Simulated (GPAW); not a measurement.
Two runs for the F K edge of atom 3 in KAgF3 (Cmmm). Run A: GPAW, PBE, excited-electron core hole (neutral cell), 10-atom cell with 6.1 Å between holes, 5×5×5 k points, dipole transitions, Gaussian full width 0.9 eV up to 4 eV, rising linearly to 3.5 eV at 25 eV. Run B differs in one choice.

Energy from the lowest empty level; intensity scaled to a mean of 1 over the first 20 eV:

```
E (eV)     A     B
 -2.00  0.00  0.00
 -1.25  0.00  0.00
 -0.50  0.20  0.18
  0.25  0.54  0.48
  1.00  0.04  0.03
  1.75  0.01  0.01
  2.50  0.09  0.07
  3.25  0.22  0.22
  4.00  0.56  0.58
  4.75  1.24  1.21
  5.50  1.82  1.61
  6.25  2.19  2.07
  7.00  1.91  2.07
  7.75  1.61  1.72
  8.50  1.50  1.47
  9.25  1.37  1.24
 10.00  1.11  1.02
 10.75  0.94  0.94
 11.50  0.94  0.96
 12.25  0.84  0.84
 13.00  0.63  0.63
 13.75  0.51  0.52
 14.50  0.56  0.64
 15.25  0.83  1.01
 16.00  1.21  1.44
 16.75  1.50  1.66
 17.50  1.55  1.56
 18.25  1.35  1.23
 19.00  1.04  0.89
 19.75  0.77  0.69
 20.50  0.62  0.64
 21.25  0.60  0.73
 22.00  0.70  0.91
 22.75  0.87  1.12
 23.50  1.06  1.32
 24.25  1.26  1.47
 25.00  1.40  1.53
 25.75  1.48  1.53
 26.50  1.48  1.52
 27.25  1.45  1.54
 28.00  1.45  1.59
 28.75  1.48  1.65
 29.50  1.54  1.69
 30.25  1.59  1.68
 31.00  1.62  1.61
 31.75  1.61  1.50
```

Q: What was changed?
a) the k mesh of the field
b) the broadening
c) the k mesh of the spectrum
d) the volume of the cell

(d): run B changes the volume scale from 1 to 1.09. Against the first run the r.m.s. difference is 11 %. The highest intensity below 16 eV goes from 6.3 eV (2.20) to 6.6 eV (2.16). Other settings could leave a like mark; this is the one that was changed.

Run times and hardware (GPAW, PBE, KAgF3, cutoff 500 eV), all on 4 MPI ranks of Arm Neoverse V1, shared host:

| run | atoms | k-mesh | spectrum's k-mesh | empty bands | core hole | wall time |
| --- | --- | --- | --- | --- | --- | --- |
| SCF | 5 | 6×6×6 | – | – | – | 20 s |
| core-level spectrum | 10 | 4×4×4 | 5×5×5 | 99 | XCH | 98 s |
| core-level spectrum | 10 | 4×4×4 | 5×5×5 | 107 | XCH | 2.6 min |

[Banner, clock and machine lines of the logs are left out without a mark of their own.]

[Logs are printed without paths, hosts, clocks, repeated set-up lines and the standing remarks that a program may print on its own settings, such as how far it seeks lower states.]

[Hosts, paths, dates, database ids (printed as entryN), source tags and the programs' standing remarks are cut or masked in the printed files.]

[Lists of maxima count a maximum above −3 eV only where it reaches 4 % of the highest in the window and stands out from its surroundings by 2 % of it (1.5 % where it reaches 55 %); shoulders and weaker maxima are passed over, and of the rest the first, up to two pre-edge ones and the few strongest are named.]
